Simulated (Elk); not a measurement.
# LiBr (Fm-3m): optical spectra by all-electron TDDFT kernels and BSE

Can a cheap TDDFT kernel stand in for the Bethe-Salpeter equation in LiBr (Fm-3m)?

Calculated with Elk 11.2.3 (patched build); PBE with a scissors shift, linear response and BSE, all-electron APW+lo.

### Step 1. The starting structure

Symmetry: Fm-3m, No. 225, cubic system. The conventional cell has a = 5.501 Å, b = 5.501 Å, c = 5.501 Å, α = 90.00°, β = 90.00°, γ = 90.00°. Nearest to Li lie 6 Br at 2.75 Å. Nearest to Br lie 6 Li at 2.75 Å. Farther neighbours and most contacts between anions are not listed.

The cell and positions come from the Crystallography Open Database and are kept as given unless a step says otherwise.

### Step 2. Ground state

Contents of elk.in:

```
tasks
  0

xctype
  20

rgkmax
  8.5

gmaxvr
  18.0

lmaxapw
  10

lmaxo
  8

nxlo
  2

lorbcnd
  .true.

autolinengy
  .true.

tshift
  .false.

ngridk
  6 6 6

swidth
  0.0005

maxscl
  80

sppath
  './'

avec
  0.0000000000 5.1979751647 5.1979751647
  5.1979751647 0.0000000000 5.1979751647
  5.1979751647 5.1979751647 0.0000000000

atoms
  2
  'Li.in'
  1
  0.0000000000 0.0000000000 0.0000000000
  'Br.in'
  1
  0.5000000000 0.5000000000 0.5000000000
```

The run is started by

```sh
$ OMP_NUM_THREADS=4 elk > log
```

Numbers of over 12 decimals in the logs are rounded to 6 here.

The log of the run:

```text
┌─────────────────────────┐
│ Elk code version 11.2.3 │
└─────────────────────────┘

All units are atomic (Hartree, Bohr, etc.)

┌─────────────────────────────────────────────────┐
│ Ground-state run starting from atomic densities │
└─────────────────────────────────────────────────┘

Lattice vectors :
   0.000000000       5.197975165       5.197975165
   5.197975165       0.000000000       5.197975165
   5.197975165       5.197975165       0.000000000

Reciprocal lattice vectors :
 -0.6043877768      0.6043877768      0.6043877768
  0.6043877768     -0.6043877768      0.6043877768
  0.6043877768      0.6043877768     -0.6043877768

Unit cell volume      :    280.8876186
Brillouin zone volume :   0.8830941522

Muffin-tin inner radius fraction :   0.1000000000E-01

Nuclei treated as point charges

Species : 1 (Li)
 parameters loaded from : Li.in
 name : lithium
 nuclear charge    :   -3.000000000
 electronic charge :    3.000000000
 atomic mass :    12652.66898
 muffin-tin radius :    1.800000000
 number of radial points in muffin-tin :    593
 inner part over the whole radius :   0.9806707936E-02
 number on inner part of muffin-tin    :    401
 approximate nuclear radius :   0.4000070961E-04
 number of mesh points to nuclear radius :    148
 atomic positions (lattice), magnetic fields (Cartesian) :
  1 :   0.00000000  0.00000000  0.00000000    0.00000000  0.00000000  0.00000000

Species : 2 (Br)
 parameters loaded from : Br.in
 name : bromine
 nuclear charge    :   -35.00000000
 electronic charge :    35.00000000
 atomic mass :    145656.0816
 muffin-tin radius :    2.400000000
 number of radial points in muffin-tin :    993
 inner part over the whole radius :   0.9934012010E-02
 number on inner part of muffin-tin    :    703
 approximate nuclear radius :   0.7858070945E-04
 number of mesh points to nuclear radius :    344
 atomic positions (lattice), magnetic fields (Cartesian) :
  1 :   0.50000000  0.50000000  0.50000000    0.00000000  0.00000000  0.00000000

Total number of atoms per unit cell :    2
Total muffin-tin volume :    82.33486027
 ratio of muffin-tin to unit cell volume :   0.2931238503

Spin treatment :
 spin-unpolarised

Number of Bravais lattice symmetries :   48
Number of crystal symmetries         :   48
Crystal has inversion symmetry
Real symmetric eigensolver will be used

k-point grid :      6     6     6
k-point offset :    0.000000000       0.000000000       0.000000000
k-point set is reduced with full crystal symmetry group
Total number of k-points :       16

Muffin-tin radius times maximum |G+k| :    8.500000000
 using average radius
Maximum |G+k| for APW functions       :    4.047619048
Maximum (1/2)|G+k|²                   :    8.191609977
Maximum |G| for potential and density :    18.00000000
Constant for pseudocharge density :   11
 order of it for each species :   18  18
[...]
└─────────────────┘

Energies :
 Fermi                       :    -0.58496498700242E-01
 sum of occupied eigenvalues :     -1522.3215453708
 electron kinetic            :      2680.3238945520
 core electron kinetic       :      2436.0049462892
 Coulomb                     :     -5200.6823270174
 Coulomb potential           :     -4076.1679957510
 nuclear-nuclear             :     -283.11811420599
 electron-nuclear            :     -5762.6761649812
 Hartree                     :      845.11195216971
 Madelung                    :     -3162.5983291419
 xc potential                :     -126.47744417185
 exchange                    :     -92.425218852897
 correlation                 :     -1.796205
 electron entropic           :    -0.10456379053227E-11
 total energy                :     -2614.5798559014

Difference between fixed linearisation and Fermi energies (dlefe) :  -0.5860916171E-01

Density of states at Fermi energy :   0.1999328090E-06
 (states/Hartree/unit cell)

Estimated indirect band gap :   0.1803690503
 from k-point 1 to k-point 1
Estimated direct band gap   :   0.1803690503
 at k-point 1

Charges :
 core                        :    18.00000000
 valence                     :    20.00000000
 interstitial                :    2.380432334
 muffin-tins (core leakage)
  species : 1 (Li)
   atom 1                    :    2.083508575     (   0.000000000    )
  species : 2 (Br)
   atom 1                    :    33.53605909     (  0.2287704924E-04)
 total in muffin-tins        :    35.61956767
 total calculated charge     :    37.99997766
 total charge                :    38.00000000
 error                       :   0.2233916724E-04

[... loops left out ...]

┌──────────────────┐
│ Loop number : 15 │
└──────────────────┘

Energies :
 Fermi                       :     0.47513795936460E-01
 sum of occupied eigenvalues :     -1518.0267349097
 electron kinetic            :      2680.2314512276
 core electron kinetic       :      2435.7628115584
 Coulomb                     :     -5200.3034527807
 Coulomb potential           :     -4075.6668422380
 nuclear-nuclear             :     -283.11811420599
 electron-nuclear            :     -5762.1683118021
 Hartree                     :      844.98297322740
 Madelung                    :     -3162.4700316617
 xc potential                :     -122.59134389936
 exchange                    :     -92.415508541188
 correlation                 :     -1.796105
 electron entropic           :    -0.10506266284575E-11
 total energy                :     -2614.2836154782

Difference between fixed linearisation and Fermi energies (dlefe) :  -0.5826659532E-01

Density of states at Fermi energy :   0.1999318400E-06
 (states/Hartree/unit cell)

Estimated indirect band gap :   0.1815157685
 from k-point 1 to k-point 1
Estimated direct band gap   :   0.1815157685
 at k-point 1

Charges :
 core                        :    18.00000000
 valence                     :    20.00000000
 interstitial                :    2.363067827
 muffin-tins (core leakage)
  species : 1 (Li)
   atom 1                    :    2.085910302     (   0.000000000    )
  species : 2 (Br)
   atom 1                    :    33.55102187     (  0.2302206259E-04)
 total in muffin-tins        :    35.63693217
 total calculated charge     :    37.99997758
 total charge                :    38.00000000
 error                       :   0.2241995363E-04

┌──────────────────────────────┐
│ Self-consistent loop stopped │
└──────────────────────────────┘

Wrote STATE.OUT
```

Elapsed: 11 s, on 4 threads of Arm Neoverse V1, shared host; peak memory 0.17 GiB; 30 s of CPU time.

Gap 4.94 eV, least direct gap 4.94 eV on this mesh.

### Step 3. TB09 potential

The TB09 potential is fitted to give wider gaps than a GGA at the cost of a density functional; the difference of the two least direct gaps sets the scissors shift.

Edit elk.in of step 2 so:

```diff
@@ -4,3 +4,3 @@
 xctype
-  20
+  100 208 12
 
@@ -18,9 +18,3 @@
 
-nxlo
-  2
-
 lorbcnd
-  .true.
-
-autolinengy
   .true.
@@ -37,3 +31,12 @@
 maxscl
-  80
+  35
+
+mixtype
+  3
+
+epspot
+  1.e-5
+
+epsengy
+  1.0
```

The run is started by

```sh
$ OMP_NUM_THREADS=4 elk > log
```

The log of the run:

```text
┌─────────────────────────┐
│ Elk code version 11.2.3 │
└─────────────────────────┘

All units are atomic (Hartree, Bohr, etc.)

┌─────────────────────────────────────────────────┐
│ Ground-state run starting from atomic densities │
└─────────────────────────────────────────────────┘

Lattice vectors :
   0.000000000       5.197975165       5.197975165
   5.197975165       0.000000000       5.197975165
   5.197975165       5.197975165       0.000000000

Reciprocal lattice vectors :
 -0.6043877768      0.6043877768      0.6043877768
[...]
valence                     :    20.00000000
 interstitial                :    2.255510159
 muffin-tins (core leakage)
  species : 1 (Li)
   atom 1                    :    2.057397095     (   0.000000000    )
  species : 2 (Br)
   atom 1                    :    33.68709275     (  0.2096843173E-04)
 total in muffin-tins        :    35.74448984
 total calculated charge     :    37.99997903
 total charge                :    38.00000000
 error                       :   0.2097405754E-04

Tran-Blaha '09 constant c :    1.295075376

┌──────────────────────────────┐
│ Self-consistent loop stopped │
└──────────────────────────────┘

Wrote STATE.OUT
[key lines of the parts left out:]
total energy                :     -2519.8272998366
```

The job ended after 38 s (4 threads; peak memory 0.18 GiB).

Gap 6.73 eV, least direct gap 6.73 eV on this mesh. The potential's own target was not met, but the gap had settled. The shift taken is 1.794 eV.

### Step 4. Shifted mesh for spectra

Spectra converge faster on a mesh shifted off the symmetry points, so the states are solved again there.

Edit elk.in of step 3 so:

```diff
@@ -4,3 +4,3 @@
 xctype
-  100 208 12
+  20
 
@@ -18,3 +18,9 @@
 
+nxlo
+  2
+
 lorbcnd
+  .true.
+
+autolinengy
   .true.
@@ -25,3 +31,3 @@
 ngridk
-  6 6 6
+  4 4 4
 
@@ -31,12 +37,9 @@
 maxscl
-  35
+  80
 
-mixtype
-  3
+vkloff
+  0.05 0.15 0.25
 
-epspot
-  1.e-5
-
-epsengy
-  1.0
+nempty
+  10
```

The run is started by

```sh
$ OMP_NUM_THREADS=4 elk > log
```

The log of the run:

```text
┌─────────────────────────┐
│ Elk code version 11.2.3 │
└─────────────────────────┘

All units are atomic (Hartree, Bohr, etc.)

┌─────────────────────────────────────────────────┐
│ Ground-state run starting from atomic densities │
└─────────────────────────────────────────────────┘

Lattice vectors :
   0.000000000       5.197975165       5.197975165
   5.197975165       0.000000000       5.197975165
   5.197975165       5.197975165       0.000000000

Reciprocal lattice vectors :
 -0.6043877768      0.6043877768      0.6043877768
[...]
Charges :
 core                        :    18.00000000
 valence                     :    20.00000000
 interstitial                :    2.361784393
 muffin-tins (core leakage)
  species : 1 (Li)
   atom 1                    :    2.085764451     (   0.000000000    )
  species : 2 (Br)
   atom 1                    :    33.55245116     (  0.2302589675E-04)
 total in muffin-tins        :    35.63821561
 total calculated charge     :    37.99997642
 total charge                :    38.00000000
 error                       :   0.2358192705E-04

┌──────────────────────────────┐
│ Self-consistent loop stopped │
└──────────────────────────────┘

Wrote STATE.OUT
[key lines of the parts left out:]
total energy                :     -2614.2834033973
```

Run time: 28 s. Hardware: 4 threads; peak memory 0.18 GiB; 99 s of CPU time.

Gap 5.08 eV, least direct gap 5.08 eV on this mesh.

### Step 5. Independent particles

The simplest spectrum: a sum over transitions, no local fields.

Edit elk.in of step 4 so:

```diff
@@ -1,3 +1,4 @@
 tasks
-  0
+  120
+  121
 
@@ -33,8 +34,2 @@
 
-swidth
-  0.0005
-
-maxscl
-  80
-
 vkloff
@@ -44,2 +39,20 @@
   10
+
+swidth
+  0.00551
+
+scissor
+  0.06592
+
+gmaxrf
+  2.5
+
+wplot
+  314 100 0
+  0.0 0.5782
+
+optcomp
+  1 1
+  2 2
+  3 3
```

The run is started by

```sh
$ OMP_NUM_THREADS=4 elk > log
```

The log of the run:

```text
┌─────────────────────────────────┐
│ Elk code version 11.2.3 started │
└─────────────────────────────────┘

Info(readinput): the functional depends on the density's gradient
 muffin-tin radial points multiplied by    2.00000
 (not where nrmtscf is given)

┌────────────────────┐
│ Current task : 120 │
└────────────────────┘

Info(genpmat): 1 of 64 k-points
Info(genpmat): 4 of 64 k-points
[... further progress lines ...]

Info(writepmat):
 momentum matrix elements written to file PMAT.OUT

┌────────────────────┐
│ Current task : 121 │
└────────────────────┘
Info(dielectric): 1 of 64 k-points
Info(dielectric): 2 of 64 k-points
[... further progress lines ...]

Info(dielectric):
 dielectric tensor written to EPSILON_ij.OUT
 optical conductivity written to SIGMA_ij.OUT
 for components
  i = 1, j = 1
  i = 2, j = 2
  i = 3, j = 3

┌──────────────────┐
│ Elk code stopped │
└──────────────────┘
```

It took 1.5 s on 4 threads; peak memory 0.12 GiB.

ε(0) = 3.33, tallest peak 11.8 at 9.32 eV.

### Step 6. RPA with local fields

Local fields come in through the Hartree kernel.

Edit elk.in of step 5 so:

```diff
@@ -1,4 +1,3 @@
 tasks
-  120
-  121
+  320
 
@@ -47,3 +46,3 @@
 gmaxrf
-  2.5
+  1.5
 
@@ -57,2 +56,5 @@
   3 3
+
+fxctype
+  1
```

The run is started by

```sh
$ OMP_NUM_THREADS=4 elk > log
```

The log of the run:

```text
┌─────────────────────────────────┐
│ Elk code version 11.2.3 started │
└─────────────────────────────────┘

Info(readinput): the functional depends on the density's gradient
 muffin-tin radial points multiplied by    2.00000
 (not where nrmtscf is given)

┌────────────────────┐
│ Current task : 320 │
└────────────────────┘
Info(tddftlr): 1 of 64 k-points
Info(tddftlr): 2 of 64 k-points
[... further progress lines ...]

Info(tddftlr):
 Dielectric tensor written to EPSILON_TDDFT_ij.OUT
 Inverse written to EPSINV_TDDFT_ij.OUT
 Macroscopic part written to EPSM_TDDFT_ij.OUT
 for components
  i = 1, j = 1
  i = 2, j = 2
  i = 3, j = 3

 Faraday angle parameters Δδ and Δβ written to FARADAY.OUT
 MOKE Kerr angle written to KERR_TDDFT.OUT
 Magnetic linear dichroism (MLD) spectrum written to MLD.OUT

 Note that the q-vector is zero and therefore the head of the
 tensor is a 3 × 3 matrix and the wings are 3 × ngrf matrices

┌──────────────────┐
│ Elk code stopped │
└──────────────────┘
```

Elapsed: 3.8 s, on 4 threads; peak memory 0.13 GiB.

ε(0) = 2.89, tallest peak 8.20 at 9.37 eV.

### Step 7. Bootstrap kernel

The bootstrap kernel is long-ranged and tied to the screening, and can bind an exciton.

Edit elk.in of step 6 so:

```diff
@@ -58,3 +58,3 @@
 fxctype
-  1
+  210
```

The run is started by

```sh
$ OMP_NUM_THREADS=4 elk > log
```

The log of the run:

```text
┌─────────────────────────────────┐
│ Elk code version 11.2.3 started │
└─────────────────────────────────┘

Info(readinput): the functional depends on the density's gradient
 muffin-tin radial points multiplied by    2.00000
 (not where nrmtscf is given)

┌────────────────────┐
│ Current task : 320 │
└────────────────────┘
Info(tddftlr): 1 of 64 k-points
Info(tddftlr): 2 of 64 k-points
[... further progress lines ...]
Info(tddftlr): done 10 bootstrap iterations
 head of matrix v⁻¹⸍² f_xc v⁻¹⸍² :   0.2278990309
  multiplied by -4π gives α :   -2.863863685

Info(tddftlr):
 Dielectric tensor written to EPSILON_TDDFT_ij.OUT
 Inverse written to EPSINV_TDDFT_ij.OUT
 Macroscopic part written to EPSM_TDDFT_ij.OUT
 for components
  i = 1, j = 1
  i = 2, j = 2
  i = 3, j = 3

 Faraday angle parameters Δδ and Δβ written to FARADAY.OUT
 MOKE Kerr angle written to KERR_TDDFT.OUT
 Magnetic linear dichroism (MLD) spectrum written to MLD.OUT

 Note that the q-vector is zero and therefore the head of the
 tensor is a 3 × 3 matrix and the wings are 3 × ngrf matrices

┌──────────────────┐
│ Elk code stopped │
└──────────────────┘
```

Run time: 3.9 s. Hardware: 4 threads; peak memory 0.13 GiB.

ε(0) = 3.36, tallest peak 15.6 at 7.67 eV.

### Step 8. Adiabatic LDA kernel

A local kernel lacks the 1/q² term that binds excitons in a solid.

Edit elk.in of step 7 so:

```diff
@@ -58,3 +58,3 @@
 fxctype
-  210
+  3
```

The run is started by

```sh
$ OMP_NUM_THREADS=4 elk > log
```

The log of the run:

```text
┌─────────────────────────────────┐
│ Elk code version 11.2.3 started │
└─────────────────────────────────┘

Info(readinput): the functional depends on the density's gradient
 muffin-tin radial points multiplied by    2.00000
 (not where nrmtscf is given)

┌────────────────────┐
│ Current task : 320 │
└────────────────────┘
Info(tddftlr): 1 of 64 k-points
Info(tddftlr): 2 of 64 k-points
[... further progress lines ...]

Info(tddftlr):
 Dielectric tensor written to EPSILON_TDDFT_ij.OUT
 Inverse written to EPSINV_TDDFT_ij.OUT
 Macroscopic part written to EPSM_TDDFT_ij.OUT
 for components
  i = 1, j = 1
  i = 2, j = 2
  i = 3, j = 3

 Faraday angle parameters Δδ and Δβ written to FARADAY.OUT
 MOKE Kerr angle written to KERR_TDDFT.OUT
 Magnetic linear dichroism (MLD) spectrum written to MLD.OUT

 Note that the q-vector is zero and therefore the head of the
 tensor is a 3 × 3 matrix and the wings are 3 × ngrf matrices

┌──────────────────┐
│ Elk code stopped │
└──────────────────┘
```

Wall time 5.1 s (4 threads); peak memory 0.13 GiB.

ε(0) = 3.01, tallest peak 9.01 at 9.37 eV.

### Step 9. Inverse dielectric matrix

The static inverse dielectric matrix screens the electron-hole attraction in the next steps.

Edit elk.in of step 8 so:

```diff
@@ -1,3 +1,3 @@
 tasks
-  320
+  180
 
@@ -46,3 +46,3 @@
 gmaxrf
-  1.5
+  2.5
 
@@ -56,5 +56,2 @@
   3 3
-
-fxctype
-  3
```

The run is started by

```sh
$ OMP_NUM_THREADS=4 elk > log
```

The log of the run:

```text
┌─────────────────────────────────┐
│ Elk code version 11.2.3 started │
└─────────────────────────────────┘

Info(readinput): the functional depends on the density's gradient
 muffin-tin radial points multiplied by    2.00000
 (not where nrmtscf is given)

┌────────────────────┐
│ Current task : 180 │
└────────────────────┘

Info(epsinv): 1 of 8 q-points
Info(epsinv): 2 of 8 q-points
[... further progress lines ...]

Info(writeepsinv):
 inverse RPA dielectric function, ϵ⁻¹(G,G',q,w), written to EPSINV.OUT

┌──────────────────┐
│ Elk code stopped │
└──────────────────┘
```

The job ended after 44 s (4 threads; peak memory 0.13 GiB).

### Step 10. BSE

Light makes an electron and a hole together. The Bethe-Salpeter equation adds their screened attraction and their exchange, in a window of bands around the gap.

Edit elk.in of step 9 so:

```diff
@@ -1,3 +1,5 @@
 tasks
-  180
+  185
+  186
+  187
 
@@ -57,2 +59,8 @@
 
+nvbse
+  3
+
+ncbse
+  3
+
 sppath
```

The run is started by

```sh
$ OMP_NUM_THREADS=4 elk > log
```

The log of the run:

```text
┌─────────────────────────────────┐
│ Elk code version 11.2.3 started │
└─────────────────────────────────┘

Info(readinput): the functional depends on the density's gradient
 muffin-tin radial points multiplied by    2.00000
 (not where nrmtscf is given)

┌────────────────────┐
│ Current task : 185 │
└────────────────────┘

Info(writehmlbse): setting up BSE Hamiltonian matrix
Info(hmlxbse): 1 of 64 k-points
Info(hmlxbse): 2 of 64 k-points
[... further progress lines ...]

Info(writehmlbse): BSE Hamiltonian matrix written to HMLBSE.OUT

┌────────────────────┐
│ Current task : 186 │
└────────────────────┘
Info(writeevbse): diagonalising the BSE Hamiltonian matrix

Info(writeevbse):
 BSE eigenvectors and eigenvalues written to EVBSE.OUT
 BSE eigenvalues written to EIGVAL_BSE.OUT

┌────────────────────┐
│ Current task : 187 │
└────────────────────┘

Info(dielectric_bse):
 dielectric tensor written to EPSILON_BSE_ij.OUT
 for components
  i = 1, j = 1
  i = 2, j = 2
  i = 3, j = 3

┌──────────────────┐
│ Elk code stopped │
└──────────────────┘
```

Run time: 33 s. Hardware: 4 threads; peak memory 0.14 GiB; 2.5 min of CPU time.

ε(0) = 3.43, tallest peak 14.0 at 6.61 eV; lowest state 5.851 eV.

The ε₂, BSE has structure finer than the step of the table below, so its rows give means over 0.5 eV, whole bins alone (the curve runs from 0 to 15.7 eV). Peaks (eV: height): 5.86: 9.71, 6.61: 14.0, 7.92: 8.83.

Broadening 0.15 eV; scissors 1.79 eV from TB09; shifted mesh; transition window only; mean of xx, yy and zz. Limits: finite bands, cutoff and mesh; coarse k mesh; exciton not shown settled in the k mesh. Table of ε₂, BSE by photon energy; means over each step:

photon energy (eV), ε₂, BSE and a bar:
```
      0.5        0.0 
      1.0        0.0 
      1.5        0.0 
      2.0        0.0 
      2.5        0.0 
      3.0        0.1 
      3.5        0.1 
      4.0        0.1 
      4.5        0.2 #
      5.0        0.5 ##
      5.5        2.2 #######
      6.0        6.7 ######################
      6.5        9.1 ##############################
      7.0        3.6 ############
      7.5        2.5 ########
      8.0        7.3 ########################
      8.5        4.2 ##############
      9.0        4.2 ##############
      9.5        4.6 ###############
     10.0        4.0 #############
     10.5        2.8 #########
     11.0        2.3 #######
     11.5        2.1 #######
     12.0        0.9 ###
     12.5        0.4 #
     13.0        0.2 #
     13.5        0.1 
     14.0        0.1 
     14.5        0.0 
     15.0        0.0
```

(Part 1 of 2 ends here.)

[Paths, hosts, dates, memory and timing lines, banners, echoed tables and standing remarks are left out of the program output.]

[Logs are printed without paths, hosts, clocks, repeated set-up lines and the standing remarks that a program may print on its own settings, such as how far it seeks lower states.]

[Runs of the session that timed out or met a known fault of the program may be left out.]

[Hosts, paths, dates, database ids (printed as entryN), source tags and the programs' standing remarks are cut or masked in the printed files.]
